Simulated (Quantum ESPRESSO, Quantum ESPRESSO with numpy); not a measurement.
# What limits the mobility in MgSe, part 2 of 2

Wanted: Fröhlich constants, polaron energies and a first estimate of mobilities in MgSe.

Quantum ESPRESSO 7.5; DFT PBEsol, scalar-relativistic, plane waves, PseudoDojo norm-conserving pseudopotentials.

So far, mean eps_0 (ions relaxed, fixed cell): step 6 (modes, infrared intensities and the static constant) 17.8.

The database entry behind the starting cell differs from later determinations by our own check (0.1 to 0.3 % short, probably kX units), so it need not match the best structure at ambient conditions.

## 8. Polaron and mobility models

The masses and dielectric data now enter closed formulas: Feynman's polaron for polar coupling, and, with the potentials and the stiffness, relaxation times for acoustic, polar and impurity scattering.

This step: DFT PBEsol, scalar-relativistic, plane waves, PseudoDojo norm-conserving pseudopotentials (Quantum ESPRESSO with numpy post-processing).

This step gave:

```yaml
electron_hydrogenic_level: 12.1 meV, effective-mass donor or acceptor, conductivity mass and static constant
electron_bohr_radius: 33.3 Å
hole_hydrogenic_level: 30 meV, effective-mass donor or acceptor, conductivity mass and static constant
hole_bohr_radius: 13.5 Å
froehlich_estimate_of_the_gap_shift: -122.5 meV, zero-point, weak-coupling estimate
wannier_exciton_binding: 58.8, 8.63 meV, with eps_inf and with eps_static
```

Parabolic valleys; elastic rates added, polar scattering with in-scattering (Rode's ladder). Electrons at 300 K, model:

| n = N_ionised (cm^-3) | mobility (cm²/Vs) | \|S\| (uV/K) | conductivity (S/cm) | power factor (uW/cm K²) |
| --- | --- | --- | --- | --- |
| 1.00e15 | 179 | 988 | 0.0287 | 0.0281 |
| 1.00e16 | 178 | 790 | 0.286 | 0.178 |
| 1.00e17 | 172 | 594 | 2.76 | 0.974 |
| 1.00e18 | 152 | 405 | 24.4 | 3.99 |
| 1.00e19 | 126 | 226 | 201 | 10.2 |
| 1.00e20 | 126 | 86 | 2020 | 15.1 |

Parabolic valleys; elastic rates added, polar scattering with in-scattering (Rode's ladder). Holes at 300 K, model:

| n = N_ionised (cm^-3) | mobility (cm²/Vs) | \|S\| (uV/K) | conductivity (S/cm) | power factor (uW/cm K²) |
| --- | --- | --- | --- | --- |
| 1.00e15 | 21.5 | 1220 | 0.00345 | 0.00514 |
| 1.00e16 | 21.5 | 1022 | 0.0345 | 0.036 |
| 1.00e17 | 21.4 | 824 | 0.342 | 0.232 |
| 1.00e18 | 20.6 | 628 | 3.3 | 1.3 |
| 1.00e19 | 18.5 | 437 | 29.6 | 5.66 |
| 1.00e20 | 16.3 | 249 | 261 | 16.2 |

Isotropic Froehlich model, one effective LO mode; binding, v, w, mass and radius near 0 K, while the mobility takes v and w at 300 K. Polarons, by row:

| carrier | Froehlich alpha | alpha hw (meV) | Feynman binding energy (meV) | v | w | model mass v²/w² (band masses) | radius (Å) | Hellwarth mobility at 300 K (cm²/Vs) |
| --- | --- | --- | --- | --- | --- | --- | --- | --- |
| electron | 0.936 | 35.4 | 36 | 3.05 | 2.82 | 1.17 | 48.2 | 118 |
| hole | 2.3 | 87.1 | 90.3 | 3.25 | 2.62 | 1.54 | 12.2 | 14.3 |

300 K, model. Table of mobility by carriers; values in cm²/Vs:

| carriers (cm^-3) | electron, mobility | hole, mobility |
| --- | --- | --- |
| 1.0e15 | 179 | 21.5 |
| 1.0e16 | 178 | 21.5 |
| 1.0e17 | 172 | 21.4 |
| 1.0e18 | 152 | 20.6 |
| 1.0e19 | 126 | 18.5 |
| 1.0e20 | 126 | 16.3 |

Models at n = N_ionised = 1e16 cm^-3; no intervalley or optical deformation scattering. Table of electron mobility by temperature; values in cm²/Vs:

| temperature (K) | Hellwarth polaron | acoustic | polar optical | impurity | total |
| --- | --- | --- | --- | --- | --- |
| 100 | 1120 | 85600 | 5250 | 35800 | 3840 |
| 150 | 353 | 46600 | 1050 | 57400 | 968 |
| 200 | 203 | 30300 | 442 | 81100 | 425 |
| 300 | 118 | 16500 | 182 | 1.3e5 | 178 |
| 400 | 89 | 10700 | 119 | 1.9e5 | 117 |
| 500 | 74.5 | 7660 | 93.3 | 2.5e5 | 91.9 |
| 700 | 59.4 | 4630 | 71.4 | 3.9e5 | 70 |

Models at n = N_ionised = 1e16 cm^-3; no intervalley or optical deformation scattering. Table of hole mobility by temperature; values in cm²/Vs:

| temperature (K) | Hellwarth polaron | acoustic | polar optical | impurity | total |
| --- | --- | --- | --- | --- | --- |
| 100 | 133 | 430 | 863 | 26900 | 259 |
| 150 | 41.7 | 234 | 173 | 44500 | 92.8 |
| 200 | 24.1 | 152 | 72.6 | 64100 | 47 |
| 300 | 14.3 | 82.8 | 29.8 | 1.1e5 | 21.5 |
| 400 | 11.1 | 53.8 | 19.5 | 1.6e5 | 14.1 |
| 500 | 9.51 | 38.5 | 15.3 | 2.1e5 | 10.7 |
| 700 | 7.85 | 23.2 | 11.7 | 3.3e5 | 7.4 |

Formulas: α = (e²/4πε₀ħ)(1/ε∞ − 1/ε₀)√(m/2ħω) with the density-of-states mass of one valley; Feynman's variational v and w at temperature (Ōsaka), with Hellwarth's mobility on the conductivity mass; acoustic rate ∝ D² kT g(E)/C; Brooks–Herring impurities; elastic rates added at each energy, and the polar term solved with its in-scattering on Rode's ladder of energies E ± ħω; hydrogenic level 13.6 eV · m/ε₀² on the conductivity mass.

The models took:

| Quantity | Value |
| --- | --- |
| masses from | DFT PBEsol, scalar-relativistic, plane waves, PseudoDojo norm-conserving pseudopotentials  |
| coupling from | DFT PBEsol, scalar-relativistic, plane waves, PseudoDojo norm-conserving pseudopotentials  |
| ε∞ | 6.832  |
| ε static | 17.83  |
| LO energy | 37.82 meV, effective (Hellwarth-Biaggio B) |
| longitudinal modulus | 124.1 GPa |
| potential reference | deepest semicore band  |
| electron DOS mass | 0.299 m_e, one valley and band |
| electron conductivity mass | 0.283 m_e |
| electron valleys or bands | 3  |
| electron deformation potential | 3.16 eV (0.5 at least) |
| hole DOS mass | 1.81 m_e, one valley and band |
| hole conductivity mass | 0.701 m_e |
| hole valleys or bands | 3  |
| hole deformation potential | 7.33 eV (0.5 at least) |

## 9. Results

| Item | Value |
| --- | --- |
| electron polaron | α = 0.936, binding 36 meV, Hellwarth mobility (polar modes) 118 cm²/Vs at 300 K |
| hole polaron | α = 2.3, binding 90.3 meV, Hellwarth mobility (polar modes) 14.3 cm²/Vs at 300 K |
| electron mobility, model, 300 K, 1e17 cm⁻³ | 172 cm²/Vs |
| hole mobility, model, 300 K, 1e17 cm⁻³ | 21.4 cm²/Vs |
| electron hydrogenic level | 12.1 meV, effective-mass donor or acceptor, conductivity mass and static constant |
| electron bohr radius | 33.3 Å |
| hole hydrogenic level | 30 meV, effective-mass donor or acceptor, conductivity mass and static constant |
| hole bohr radius | 13.5 Å |
| Fröhlich estimate of the gap shift | -122.5 meV, zero-point, weak-coupling estimate |
| Wannier exciton binding | 58.8, 8.63 meV, with eps_inf and with eps_static |

**Reading.** The electron couples weakly to the polar modes (α under 1), and a band picture holds. The hole couples with intermediate strength, and forms a large polaron of raised mass. The continuum model cannot tell whether a carrier traps itself on a few atoms, as holes do in many halides and oxides. Two models stand side by side: the polaron model dresses the carrier and counts polar modes alone, while the relaxation-time model keeps the bare mass and adds acoustic and impurity scattering, so their mobilities need not agree. Hellwarth's formula also reads low where kT is well under the phonon energy, by about 3kT/2ħω. For electrons at 300 K and 1e16 cm⁻³ the polar optical scattering limits the model's mobility. For holes at 300 K and 1e16 cm⁻³ the polar optical scattering limits the model's mobility. These are closed-form models on parabolic, isotropic bands, good for trends. They leave out intervalley, optical deformation and piezoelectric scattering, so where polar coupling is weak the mobilities can be several times too high, for holes up to ten times. Semilocal functionals usually give gaps that are too small, and light masses that are too light along with them. Spin–orbit coupling is left out, which can shift and split bands of the heavier elements.

Wall times in the study that this comes from, which may hold more runs than are used here (PBEsol, MgSe, 2 atoms, cutoff 86 Ry), on shared hosts:

| program | run | k-mesh | hardware | runs | wall time |
| --- | --- | --- | --- | --- | --- |
| Quantum ESPRESSO's pw.x | SCF | 8×8×8 | 4 MPI ranks of Intel Xeon 6975P-C (Granite Rapids) | 1 | 5.9 s |
| Quantum ESPRESSO's pw.x | bands at fixed density | – | 4 MPI ranks of Intel Xeon 6975P-C (Granite Rapids) | 1 | 14 s |
| Quantum ESPRESSO's ph.x | phonons by linear response | 8×8×8 | 4 MPI ranks of Intel Xeon 6975P-C (Granite Rapids) | 1 | 1.7 min |
| Quantum ESPRESSO's dynmat.x | zone-centre modes, IR and Raman | 8×8×8 | 1 thread of Intel Xeon 6975P-C (Granite Rapids) | 2 | 0.63 to 0.65 s each |

Each time is that of one step. Some steps read the files of earlier runs, which need not all be listed here.

[Launcher and loader lines and one remark on files are left out of these logs.]

[Logs are printed without paths, hosts, clocks, repeated set-up lines and the standing remarks that a program may print on its own settings, such as how far it seeks lower states.]

[Hosts, paths, dates, database ids (printed as entryN), source tags and the programs' standing remarks are cut or masked in the printed files.]
